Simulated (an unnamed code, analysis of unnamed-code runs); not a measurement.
# Na_Mo in Na2MoO4 (Fd-3m), charge −4

Wanted: the geometry of Na_Mo at charge −4 in Na2MoO4 (Fd-3m), and the states that it brings. We take a cell of 56 host atoms with 1 Mo taken out and 1 Na put in.

Method: plane-wave PAW DFT, PBEsol; relaxation and single points of a defect supercell at fixed charge in a uniform background, in the unnamed code.

## Step 1: The starting structure

The cell holds 56 atoms: 17 Na, 7 Mo and 32 O. Its edges and angles: a = 9.086 Å, b = 9.086 Å, c = 9.086 Å, α = 90.0°, β = 90.0°, γ = 90.0°. It derives from Na2MoO4 (space group Fd-3m). Nearest the centre at fractional (0.500, 0.500, 0.500): Na20 at 0.00 Å, O30 at 1.77 Å, O39 at 1.77 Å, O36 at 1.77 Å, O49 at 1.77 Å, O26 at 3.74 Å, O27 at 3.74 Å, O25 at 3.74 Å. The cell carries charge −4.

The host's dielectric constants go in as inputs: 2.94 for the electrons alone, 6.43 with the ions, from a response run on this crystal (DFPT, PBEsol) at that run's own cell.

The cell's shortest repeat is 9.1 Å.

The total moment is held at 1 μB.

## Step 2: Relaxing the atoms, PBEsol

Random displacements of about 0.05 Å break the site symmetry at the start, so that the relaxation can reach a distorted minimum if there is one. Forces are taken at the zone centre alone. The cell holds 4 electrons more than the neutral one, with a uniform background that keeps it neutral on the whole. The electron count is odd, so at least one spin is unpaired; this run locks the moment at 1 μB.

The input, qm4_M1.relax_smeared/input.yaml:

```yaml
crystal:
  lattice:
    - [9.08573038, 0.0, 0.0]
    - [0.0, 9.08573038, 0.0]
    - [0.0, 0.0, 9.08573038]
  atoms:
    - { symbol: Na, position: [0.125, 0.125, 0.125] }
    - { symbol: Na, position: [0.125, 0.625, 0.625] }
    - { symbol: Na, position: [0.625, 0.125, 0.625] }
    - { symbol: Na, position: [0.625, 0.625, 0.125] }
    - { symbol: Na, position: [0.125, 0.375, 0.375] }
    - { symbol: Na, position: [0.125, 0.875, 0.875] }
    - { symbol: Na, position: [0.625, 0.375, 0.875] }
    - { symbol: Na, position: [0.625, 0.875, 0.375] }
    - { symbol: Na, position: [0.375, 0.375, 0.125] }
    - { symbol: Na, position: [0.375, 0.875, 0.625] }
    - { symbol: Na, position: [0.875, 0.375, 0.625] }
    - { symbol: Na, position: [0.875, 0.875, 0.125] }
    - { symbol: Na, position: [0.375, 0.125, 0.375] }
    - { symbol: Na, position: [0.375, 0.625, 0.875] }
    - { symbol: Na, position: [0.875, 0.125, 0.875] }
    - { symbol: Na, position: [0.875, 0.625, 0.375] }
    - { symbol: Mo, position: [0.0, 0.0, 0.5] }
    - { symbol: Mo, position: [0.0, 0.5, 0.0] }
    - { symbol: Mo, position: [0.5, 0.0, 0.0] }
    - { symbol: Mo, position: [0.5, 0.5, 0.5] }
    - { symbol: Mo, position: [0.25, 0.25, 0.75] }
    - { symbol: Mo, position: [0.25, 0.75, 0.25] }
    - { symbol: Mo, position: [0.75, 0.25, 0.25] }
    - { symbol: Mo, position: [0.75, 0.75, 0.75] }
    - { symbol: O, position: [0.36275759, 0.36275759, 0.86275759] }
    - { symbol: O, position: [0.36275759, 0.86275759, 0.36275759] }
    - { symbol: O, position: [0.86275759, 0.36275759, 0.36275759] }
    - { symbol: O, position: [0.86275759, 0.86275759, 0.86275759] }
    - { symbol: O, position: [0.38724241, 0.11275759, 0.11275759] }
    - { symbol: O, position: [0.38724241, 0.61275759, 0.61275759] }
    - { symbol: O, position: [0.88724241, 0.11275759, 0.61275759] }
    - { symbol: O, position: [0.88724241, 0.61275759, 0.11275759] }
    - { symbol: O, position: [0.11275759, 0.11275759, 0.38724241] }
    - { symbol: O, position: [0.11275759, 0.61275759, 0.88724241] }
    - { symbol: O, position: [0.61275759, 0.11275759, 0.88724241] }
    - { symbol: O, position: [0.61275759, 0.61275759, 0.38724241] }
    - { symbol: O, position: [0.11275759, 0.38724241, 0.11275759] }
    - { symbol: O, position: [0.11275759, 0.88724241, 0.61275759] }
    - { symbol: O, position: [0.61275759, 0.38724241, 0.61275759] }
    - { symbol: O, position: [0.61275759, 0.88724241, 0.11275759] }
    - { symbol: O, position: [0.13724241, 0.13724241, 0.86275759] }
    - { symbol: O, position: [0.13724241, 0.63724241, 0.36275759] }
    - { symbol: O, position: [0.63724241, 0.13724241, 0.36275759] }
    - { symbol: O, position: [0.63724241, 0.63724241, 0.86275759] }
    - { symbol: O, position: [0.13724241, 0.36275759, 0.63724241] }
    - { symbol: O, position: [0.13724241, 0.86275759, 0.13724241] }
    - { symbol: O, position: [0.63724241, 0.36275759, 0.13724241] }
    - { symbol: O, position: [0.63724241, 0.86275759, 0.63724241] }
    - { symbol: O, position: [0.38724241, 0.38724241, 0.38724241] }
    - { symbol: O, position: [0.38724241, 0.88724241, 0.88724241] }
    - { symbol: O, position: [0.88724241, 0.38724241, 0.88724241] }
    - { symbol: O, position: [0.88724241, 0.88724241, 0.38724241] }
    - { symbol: O, position: [0.36275759, 0.13724241, 0.63724241] }
    - { symbol: O, position: [0.36275759, 0.63724241, 0.13724241] }
    - { symbol: O, position: [0.86275759, 0.13724241, 0.13724241] }
    - { symbol: O, position: [0.86275759, 0.63724241, 0.63724241] }
  supercell: [1, 1, 1]
  defects: [{ substitution: { at: 19, symbol: Na } }]
total_charge: -4
basis:
  ecutwfc: 420
  xc_grid: 2
hamiltonian:
  xc: pbesol
kpoints:
  mp_grid: { grid: [1, 1, 1] }
magnetization:
  spin_polarized: true
  initial_magnetization: 1
  spin_locking: { lock_magnetization: hard }
scf:
  occupations: { method: fermi_dirac, width: 0.01 }
  max_iter: 80
output:
  forces: true
  charged_corrections: { epsilon: 2.94, static_epsilon: 6.43 }
relax:
  f_tol: 0.01
  max_steps: 80
  random_displacement: { amplitude: 0.05, seed: 4205 }
checkpoint:
  write: "../qm4_M1.relax_smeared.run"
  compress: false
  write_wavefunctions: true
  write_every: 100000
```

Started as:

```
> dft run input.yaml --threads 4 --pin off --max-ram 7536MiB --backend cpu --events-out ev --progress --plain --runs-dir out
```

Numbers of over 12 decimals in the logs are rounded to 6 here.

Output:

```text
[... repeated set-up lines and file paths are left out, and long positions are rounded to six places ...]
Engine: dft, aarch64-unknown-linux-gnu
Pseudopotentials: kind: paw
Pseudopotential: Na, paw, valence charge 9, recommended cutoff 420 eV (normal), Na.paw
Pseudopotential: Mo, paw, valence charge 14, recommended cutoff 420 eV (normal), Mo.paw
Pseudopotential: O, paw, valence charge 6, recommended cutoff 420 eV (normal), O.paw
Functional definition: PBEsol
  exchange = pbesol_x
  correlation = pbesol_c
Crystal: 56 atoms, lattice volume = 750.032 Å³
Basis set: ecut = 420 eV, 14771 PW (Γ), exchange–correlation on 128×128×128 points (8 copies of the dense FFT grid, shifted against one another)
Bands: 280, of which v1, the nominal top of the filled ones, is band 224 counted from 1 (223 counted from 0)
Symmetry: 1 space group operations
k-points: 1
Non-local potential: Na, projectors of the file, l = 0: 3, l = 1: 2, l = 2: 1
Non-local potential: Mo, projectors of the file, l = 0: 3, l = 1: 2, l = 2: 2, l = 3: 1
Non-local potential: O, projectors of the file, l = 0: 2, l = 1: 2, l = 2: 1
PAW form: soft (Blöchl's): semilocal exchange-correlation on the pseudo side does not see the compensation charge
PAW frozen core: Na, regenerated for the run's functional, and the local potential with it (the file was generated under x = pbe(κ = 0.804, μ = 0.219515), c = pbe(β = 0.066725))
PAW frozen core: Mo, regenerated for the run's functional, and the local potential with it (the file was generated under x = pbe(κ = 0.804, μ = 0.219515), c = pbe(β = 0.066725))
PAW frozen core: O, regenerated for the run's functional, and the local potential with it (the file was generated under x = pbe(κ = 0.804, μ = 0.219515), c = pbe(β = 0.066725))
PAW one-centre angular grid: Na, 110 points (default); XC on 64 Gauss nodes
PAW one-centre angular grid: Mo, 590 points (default); XC on 64 Gauss nodes
PAW one-centre angular grid: O, 110 points (default); XC on 64 Gauss nodes
Initial density: superposition of atomic densities (chi_scale 0.1, normalization cell, long waves kept (reshape's long-wave potential 0.34 eV rms))
Starting moments: Σ|m| = 1 μB on 56 of 56 sites
Initial wavefunctions: pseudopotential atomic-orbital guess
Functional: x = pbesol(κ = 0.804, μ = 0.123457), c = pbesol(β = 0.046)
SCF iter   1: F=—  HF=-77302.782501 eV  |F-HF|=—  |Δ(HF+E_count)|=         —  Δρ=5.25e-2 (↑5.22e-2 ↓5.25e-2)  dr2=2.17e2  dr2_m=4.11e-2  M=1.000 μB ∫|m|=1.005 μB  β_m=0.30  ethr=3.10e-3  ⟨swp⟩=6.0  Hψ=2286  notcnv=0  defer=2
preconditioner: auto → Kerker (q_TF=auto, 2.503 Å⁻¹)  [metal: Δε(μ)=0.008 eV  Ē_g=11.832 eV  σ=0.010 eV  W_gap=0.20  n_scr=202 (ndim 8)  ℏωp=21.7 eV  f_vac=0.000  D(μ)=53.33/eV (n_scr^D=586)]
spin=Collinear: Kerker preconditioning applied to the charge; magnetization (m = ρ↑ − ρ↓) channel mixes plain (no charge-response kernel on spin).
SCF iter   2: F=—  HF=-77310.269573 eV  |F-HF|=—  |Δ(HF+E_count)|=    7.49e0  Δρ=3.77e-2 (↑3.77e-2 ↓3.70e-2)  dr2=1.35e2  dr2_m=2.86e-2  M=1.000 μB ∫|m|=1.024 μB  β_m=0.65  ethr=3.10e-3  ⟨swp⟩=2.0  Hψ=1010  notcnv=0  defer=98
SCF iter   3: F=—  HF=-77313.628542 eV  |F-HF|=—  |Δ(HF+E_count)|=    3.36e0  Δρ=1.43e-2 (↑1.41e-2 ↓1.43e-2)  dr2=2.51e1  dr2_m=4.27e-2  M=1.000 μB ∫|m|=1.177 μB  β_m=0.73  ethr=3.10e-3  ⟨swp⟩=4.0  Hψ=1242  notcnv=0  defer=98
SCF iter   4: F=—  HF=-77309.396543 eV  |F-HF|=—  |Δ(HF+E_count)|=    4.23e0  Δρ=8.03e-3 (↑7.71e-3 ↓8.03e-3)  dr2=1.03e1  dr2_m=7.81e-3  M=1.000 μB ∫|m|=1.167 μB  β_m=0.87  ethr=3.10e-3  ⟨swp⟩=2.0  Hψ=658  notcnv=0  defer=98
SCF iter   5: F=—  HF=-77308.649974 eV  |F-HF|=—  |Δ(HF+E_count)|=   7.47e-1  Δρ=4.82e-3 (↑4.50e-3 ↓4.82e-3)  dr2=3.00e0  dr2_m=3.42e-3  M=1.000 μB ∫|m|=1.233 μB  β_m=0.93  ethr=2.30e-3  ⟨swp⟩=2.0  Hψ=850  notcnv=0  defer=98
SCF iter   6: F=—  HF=-77308.241517 eV  |F-HF|=—  |Δ(HF+E_count)|=   4.08e-1  Δρ=3.49e-3 (↑3.49e-3 ↓3.05e-3)  dr2=6.04e-1  dr2_m=7.47e-3  M=1.000 μB ∫|m|=1.530 μB  β_m=0.94  ethr=6.71e-4  ⟨swp⟩=6.0  Hψ=1560  notcnv=0  defer=88
SCF iter   7: F=—  HF=-77308.311807 eV  |F-HF|=—  |Δ(HF+E_count)|=         —  Δρ=3.21e-3 (↑1.46e-3 ↓3.21e-3)  dr2=1.86e-1  dr2_m=2.46e-2  M=1.000 μB ∫|m|=2.158 μB  β_m=0.94  ethr=1.35e-4  ⟨swp⟩=2.0  Hψ=810  notcnv=0  defer=88
SCF iter   8: F=—  HF=-77308.306688 eV  |F-HF|=—  |Δ(HF+E_count)|=   5.12e-3  Δρ=1.31e-3 (↑1.08e-3 ↓1.31e-3)  dr2=6.19e-2  dr2_m=4.19e-3  M=1.000 μB ∫|m|=2.323 μB  β_m=0.97  ethr=4.16e-5  ⟨swp⟩=2.0  Hψ=868  notcnv=0  defer=88
SCF iter   9: F=—  HF=-77308.312587 eV  |F-HF|=—  |Δ(HF+E_count)|=   5.90e-3  Δρ=1.12e-3 (↑6.54e-4 ↓1.12e-3)  dr2=4.13e-2  dr2_m=3.60e-3  M=1.000 μB ∫|m|=2.197 μB  β_m=0.97  ethr=1.38e-5  ⟨swp⟩=2.0  Hψ=873  notcnv=0  defer=88
SCF iter  10: F=—  HF=-77308.308340 eV  |F-HF|=—  |Δ(HF+E_count)|=   4.25e-3  Δρ=4.98e-4 (↑2.52e-4 ↓4.98e-4)  dr2=1.08e-2  dr2_m=4.29e-4  M=1.000 μB ∫|m|=2.310 μB  β_m=0.98  ethr=9.24e-6  ⟨swp⟩=2.0  Hψ=595  notcnv=0  defer=88
SCF iter  11: F=—  HF=-77308.307267 eV  |F-HF|=—  |Δ(HF+E_count)|=   1.07e-3  Δρ=3.68e-4 (↑1.61e-4 ↓3.68e-4)  dr2=2.52e-3  dr2_m=3.06e-4  M=1.000 μB ∫|m|=2.381 μB  β_m=0.99  ethr=2.41e-6  ⟨swp⟩=2.0  Hψ=785  notcnv=0  defer=88
SCF iter  12: F=—  HF=-77308.307142 eV  |F-HF|=—  |Δ(HF+E_count)|=   1.25e-4  Δρ=2.69e-4 (↑1.22e-4 ↓2.69e-4)  dr2=1.12e-3  dr2_m=1.56e-4  M=1.000 μB ∫|m|=2.351 μB  β_m=1.00  ethr=5.64e-7  ⟨swp⟩=2.0  Hψ=962  notcnv=0  defer=88
SCF iter  13: F=—  HF=-77308.307071 eV  |F-HF|=—  |Δ(HF+E_count)|=   7.15e-5  Δρ=1.39e-4 (↑6.53e-5 ↓1.39e-4)  dr2=3.47e-4  dr2_m=3.26e-5  M=1.000 μB ∫|m|=2.352 μB  β_m=1.00  ethr=2.50e-7  ⟨swp⟩=2.0  Hψ=1004  notcnv=0  defer=88
SCF iter  14: F=—  HF=-77308.307044 eV  |F-HF|=—  |Δ(HF+E_count)|=   2.69e-5  Δρ=1.37e-4 (↑4.34e-5 ↓1.37e-4)  dr2=1.09e-4  dr2_m=4.25e-5  M=1.000 μB ∫|m|=2.356 μB  β_m=1.00  ethr=7.75e-8  ⟨swp⟩=2.0  Hψ=962  notcnv=0  defer=88
SCF iter  15: F=—  HF=-77308.307064 eV  |F-HF|=—  |Δ(HF+E_count)|=   2.01e-5  Δρ=1.18e-4 (↑3.15e-5 ↓1.18e-4)  dr2=6.87e-5  dr2_m=2.94e-5  M=1.000 μB ∫|m|=2.356 μB  β_m=1.00  ethr=2.44e-8  ⟨swp⟩=2.0  Hψ=978  notcnv=0  defer=88
SCF iter  16: F=—  HF=-77308.307071 eV  |F-HF|=—  |Δ(HF+E_count)|=   6.75e-6  Δρ=9.44e-5 (↑2.39e-5 ↓9.44e-5)  dr2=4.38e-5  dr2_m=1.83e-5  M=1.000 μB ∫|m|=2.356 μB  β_m=1.00  ethr=1.54e-8  ⟨swp⟩=2.0  Hψ=764  notcnv=0  defer=88
SCF iter  17: F=—  HF=-77308.307078 eV  |F-HF|=—  |Δ(HF+E_count)|=   7.12e-6  Δρ=7.89e-5 (↑1.56e-5 ↓7.89e-5)  dr2=3.03e-5  dr2_m=1.25e-5  M=1.000 μB ∫|m|=2.357 μB  β_m=1.00  ethr=9.80e-9  ⟨swp⟩=2.0  Hψ=765  notcnv=0  defer=88
[...]
SCF iter   2: F=—  HF=-77315.252905 eV  |F-HF|=—  |Δ(HF+E_count)|=   1.58e-3  Δρ=1.65e-4 (↑7.25e-5 ↓1.65e-4)  dr2=1.93e-4  dr2_m=4.34e-5  M=1.000 μB ∫|m|=1.185 μB  β_m=0.65  ethr=1.87e-7  ⟨swp⟩=2.5  Hψ=911  notcnv=0  defer=90
SCF iter   3: F=—  HF=-77315.252865 eV  |F-HF|=—  |Δ(HF+E_count)|=   4.01e-5  Δρ=6.30e-5 (↑2.08e-5 ↓6.30e-5)  dr2=1.77e-5  dr2_m=8.71e-6  M=1.000 μB ∫|m|=1.185 μB  β_m=0.75  ethr=4.32e-8  ⟨swp⟩=2.0  Hψ=894  notcnv=0  defer=90
SCF iter   4: F=—  HF=-77315.252866 eV  |F-HF|=—  |Δ(HF+E_count)|=   7.69e-7  Δρ=3.54e-5 (↑1.28e-5 ↓3.54e-5)  dr2=6.05e-6  dr2_m=2.80e-6  M=1.000 μB ∫|m|=1.185 μB  β_m=0.88  ethr=3.96e-9  ⟨swp⟩=2.0  Hψ=766  notcnv=0  defer=90
SCF iter   5: F=—  HF=-77315.252866 eV  |F-HF|=—  |Δ(HF+E_count)|=   7.41e-7  Δρ=2.00e-5 (↑8.72e-6 ↓2.00e-5)  dr2=2.13e-6  dr2_m=9.01e-7  M=1.000 μB ∫|m|=1.185 μB  β_m=0.85  ethr=1.35e-9  ⟨swp⟩=2.0  Hψ=813  notcnv=0  defer=90
SCF iter   6: F=—  HF=-77315.252867 eV  |F-HF|=—  |Δ(HF+E_count)|=   3.35e-7  Δρ=1.22e-5 (↑4.79e-6 ↓1.22e-5)  dr2=7.29e-7  dr2_m=3.54e-7  M=1.000 μB ∫|m|=1.185 μB  β_m=0.93  ethr=4.76e-10  ⟨swp⟩=2.0  Hψ=760  notcnv=0  defer=90
SCF iter   7: F=—  HF=-77315.252867 eV  |F-HF|=—  |Δ(HF+E_count)|=   6.46e-9  Δρ=7.98e-6 (↑3.10e-6 ↓7.98e-6)  dr2=5.02e-7  dr2_m=1.21e-7  M=1.000 μB ∫|m|=1.185 μB  β_m=0.87  ethr=1.63e-10  ⟨swp⟩=2.0  Hψ=838  notcnv=0  defer=90
SCF iter   8: F=—  HF=-77315.252867 eV  |F-HF|=—  |Δ(HF+E_count)|=   8.82e-8  Δρ=4.00e-6 (↑1.37e-6 ↓4.00e-6)  dr2=5.96e-8  dr2_m=3.33e-8  M=1.000 μB ∫|m|=1.185 μB  β_m=0.93  ethr=1.12e-10  ⟨swp⟩=2.0  Hψ=760  notcnv=0  defer=90
SCF iter   9: F=—  HF=-77315.252867 eV  |F-HF|=—  |Δ(HF+E_count)|=   2.49e-8  Δρ=2.61e-6 (↑8.04e-7 ↓2.61e-6)  dr2=2.39e-8  dr2_m=1.47e-8  M=1.000 μB ∫|m|=1.185 μB  β_m=0.97  ethr=1.33e-11  ⟨swp⟩=2.0  Hψ=857  notcnv=0  defer=90
SCF iter  10: F=—  HF=-77315.252867 eV  |F-HF|=—  |Δ(HF+E_count)|=   1.39e-8  Δρ=3.89e-6 (↑6.81e-7 ↓3.89e-6)  dr2=1.32e-7  dr2_m=2.82e-8  M=1.000 μB ∫|m|=1.185 μB  β_m=0.98  ethr=5.35e-12  ⟨swp⟩=2.5  Hψ=967  notcnv=0  defer=90
SCF iter  11: F=—  HF=-77315.252867 eV  |F-HF|=—  |Δ(HF+E_count)|=   5.25e-9  Δρ=3.75e-6 (↑5.87e-7 ↓3.75e-6)  dr2=1.70e-7  dr2_m=2.18e-8  M=1.000 μB ∫|m|=1.185 μB  β_m=0.99  ethr=5.35e-12  ⟨swp⟩=2.0  Hψ=785  notcnv=0  defer=90
SCF iter  12: F=—  HF=-77315.252867 eV  |F-HF|=—  |Δ(HF+E_count)|=   1.48e-9  Δρ=5.43e-6 (↑3.58e-7 ↓5.43e-6)  dr2=3.34e-7  dr2_m=5.14e-8  M=1.000 μB ∫|m|=1.185 μB  β_m=1.00  ethr=5.35e-12  ⟨swp⟩=2.0  Hψ=760  notcnv=0  defer=90
SCF iter  13: F=-77315.252867 eV  HF=-77315.252867 eV  |F-HF|=1.72e-8  |Δ(HF+E_count)|=   2.76e-9  Δρ=1.32e-6 (↑1.36e-7 ↓1.32e-6)  dr2=2.05e-8  dr2_m=2.85e-9  M=1.000 μB ∫|m|=1.185 μB  ethr=5.35e-12  ⟨swp⟩=1.0  Hψ=1240  notcnv=0
SCF 9 converged in 13 iterations: F = -77315.252867 eV  dr2 = 2.05e-8
relax step   9: F+E_penalty+E_count = -77315.25286679 eV  Δ(F+E_penalty+E_count) = -2.256e-4 eV  max|allowed force component| = 8.638e-4 eV/Å  Δτ_max = 0.0044 Å  (13 SCF iters, accepted)
NSCF: frozen V_eff on 1 k-points
the band table was solved once a step of the walk had ended and its energy, with any forces and stress, was formed, with the checks that follow a solve (2092 applications of the Hamiltonian). They found nothing against the state; [...]
SCF converged after 13 iterations
Stability checked in part: among states of this total moment the steps that led to this state did not find it unstable. No probe was made; neither looks for a lower state of another moment (fixed_total_moment; see scf.lower_state_search)
Magnetization: 1.0000 μB (224.0000 up, 223.0000 down)
Absolute magnetization: 1.1860 μB (∫|ρ↑−ρ↓|, with the PAW one-centre terms)
Spin contamination: 0.0103 ħ² per cell (⟨S²⟩ above its minimum at these occupations)
Per-site moments (μB) at R_I (Å): [(-0.000111142, 0.962696), (0.00100756, 0.863232), (0.00100636, 0.864989), [... 53 left out ...]
Free energy (F): -77315.252867 eV
Harris-Foulkes:  -77315.252867 eV  (|F-HF|=1.72e-8)
Internal energy: -77315.237597 eV  (E = F + TS)
E sigma→0 (E₀):  -77315.245232 eV
Entropy (-TS):   -0.015270 eV (-0.273 meV/atom)
Fermi energy:    6.899419 (↑ 7.243881, ↓ 6.899419) eV
--- Per-component energies (eV) ---
  E_band       = -5558.523711
  E_kinetic    = 10759.656531
  E_local      = -42058.909519  (includes V_loc(G=0)·N_el)
  E_nonlocal   = 4534.178819
  E_hartree    = 14738.064320
  E_xc         = -4282.690856
  E_vxc        = -5461.785079  (∫ρ·V_xc dr)
  E_paw        = -31182.909458  (= ΣΔE_a)
  E_vpaw       = -2807.872767  (= ΣTr[D̂ρ^β])
  E_aug_tail   = 0.079382  (compensation charges beyond the density's cutoff)
  E_ewald      = -29826.230918
  E_core_change = 3.524102  (= ΣΔE_core)
  E_smearing   = -0.015270  (= −TS)
  E_closure    = -0.000000  (closes the sum)
  E_deformation_potential = -54.691086  (in the stress; not in F)
  Σ components = -77315.252867   (vs F -77315.252867, Δ=0.00e0)
--- Forces (eV/Å), atoms counted from 1 ---
  atom   1  Na    -0.00007363    -0.00023083    -0.00009156
  atom   2  Na    -0.00043176     0.00012951     0.00002462
  [... 17 atoms left out ...]
  atom  20  Na     0.00034976     0.00010810     0.00002778
  [... 4 atoms left out ...]
  atom  25  O      0.00021184     0.00002019     0.00032609
  atom  26  O     -0.00008535    -0.00013396     0.00066581
  atom  27  O     -0.00015798    -0.00007333     0.00006869
  [... 2 atoms left out ...]
  atom  30  O     -0.00018735     0.00084831    -0.00026052
  [... 5 atoms left out ...]
  atom  36  O      0.00077758     0.00022705    -0.00001499
  [... 2 atoms left out ...]
  atom  39  O      0.00030929    -0.00055563    -0.00012264
  [... 8 atoms left out ...]
  atom  48  O      0.00000759     0.00001185    -0.00030963
  atom  49  O     -0.00069802     0.00007958     0.00005660
  [... 6 atoms left out ...]
  atom  56  O     -0.00047042     0.00011578    -0.00033157
  max |Σ_I F_I| component: 4.86e-6 eV/Å
--- Charged-cell corrections in eV (Makov–Payne, q = -4.000 e, ε = 6.430) ---
  F (periodic)     = -77315.252867  (uncorrected; the corrections below are reported, never added to it)
  E_corr1          = +5.594688  (monopole, q²α_M/2εL)
  F Makov-Payne    = -77309.658179  (F + E_corr1; no measured alignment; for a localised charge, not one spread in a band: unchecked)
  no potential alignment in this run, which stands beside a crystal: run the host's input off dft write-host-input, and read the two finished runs by dft place-levels (neither reads a slab, a wire or a sheet, whose cell leaves a vacuum)
--- Band table (eV) ---
  k-point 0 ↑: bands = ["-56.8568", "-56.8568", "-56.8568", "-56.8567", [... 272 left out ...] "13.9027", "13.9027", "14.1432", "14.3482"]
  k-point 0 ↓: bands = ["-56.8598", "-56.8598", "-56.8597", "-56.8597", [... 272 left out ...] "13.9130", "13.9130", "14.1472", "14.3644"]
--- Relaxed structure (9 steps of the walk, 9 accepted, 0 SCFs on fresh bases) ---
  F+E_penalty+E_count = -77315.25286679 eV   max|allowed force component| = 8.638e-4 eV/Å
  atoms:
    - { symbol: Na, position: [0.130489, 0.130063, 0.130545] }
    - { symbol: Na, position: [0.129477, 0.621974, 0.622477] }
    [... 17 atoms left out ...]
    - { symbol: Na, position: [0.500117, 0.499682, 0.500198] }
    [... 4 atoms left out ...]
    - { symbol: O, position: [0.356299, 0.355060, 0.873009] }
    - { symbol: O, position: [0.356316, 0.872529, 0.355543] }
    - { symbol: O, position: [0.872274, 0.355319, 0.355814] }
    [... 2 atoms left out ...]
    - { symbol: O, position: [0.358462, 0.639512, 0.640042] }
    [... 5 atoms left out ...]
    - { symbol: O, position: [0.641792, 0.639522, 0.360374] }
    [... 2 atoms left out ...]
    - { symbol: O, position: [0.641811, 0.359883, 0.640040] }
    [... 8 atoms left out ...]
    - { symbol: O, position: [0.643963, 0.872522, 0.644844] }
    - { symbol: O, position: [0.358462, 0.359850, 0.360359] }
    [... 6 atoms left out ...]
    - { symbol: O, position: [0.872288, 0.644083, 0.644577] }
```

Elapsed: 2.9 min, on 4 threads of Arm Neoverse V2, shared host; peak memory 1.6 GiB.

Relaxation path:

```csv
step,energy less that of the first step (eV),largest force component (eV/Å)
1,0.0000,5.0984
2,-4.5590,2.6581
3,-6.5804,0.7372
4,-6.9264,0.0967
5,-6.9355,0.1231
6,-6.9448,0.0184
7,-6.9454,0.0105
8,-6.9455,0.0088
9,-6.9458,0.0009
```

The atoms that moved most (Å, from the sites as typed, ahead of the random displacement, the mean shift of all atoms taken out):

```csv
atom,dx,dy,dz,length
O49,-0.263,-0.246,-0.246,0.436
O39,0.263,-0.246,0.246,0.436
O30,-0.263,0.246,0.246,0.436
O36,0.263,0.246,-0.246,0.436
O43,0.060,-0.091,-0.067,0.128
O26,-0.060,0.092,-0.067,0.128
O48,0.060,0.091,0.067,0.128
O53,-0.060,-0.091,0.067,0.128
```

The largest force component ends at 0.0009 eV/Å, within the tolerance of 0.01 eV/Å. The energy fell by 6.95 eV, counted from the randomly displaced start.

Neighbours of Na20 at the end:

```csv
atom,distance (Å)
O49,2.210
O30,2.210
O39,2.210
O36,2.210
Na3,3.699
Na9,3.699
Na13,3.699
Na10,3.699
Na7,3.699
Na4,3.699
Na14,3.699
Na8,3.699
Na5,3.716
Na2,3.716
Na11,3.716
Na16,3.716
```

[end of part 1 of 2]

[Logs are printed without paths, hosts, clocks, repeated set-up lines and the standing remarks that a program may print on its own settings, such as how far it seeks lower states.]

[Hosts, paths, dates, database ids (printed as entryN), source tags and the programs' standing remarks are cut or masked in the printed files.]

[A defect's name tells the site on which it was built; relaxed atoms can leave that site.]

[For some hosts the program warned that the k-mesh of the response run may be too coarse for force constants and the static dielectric constant; such warnings are not shown here.]
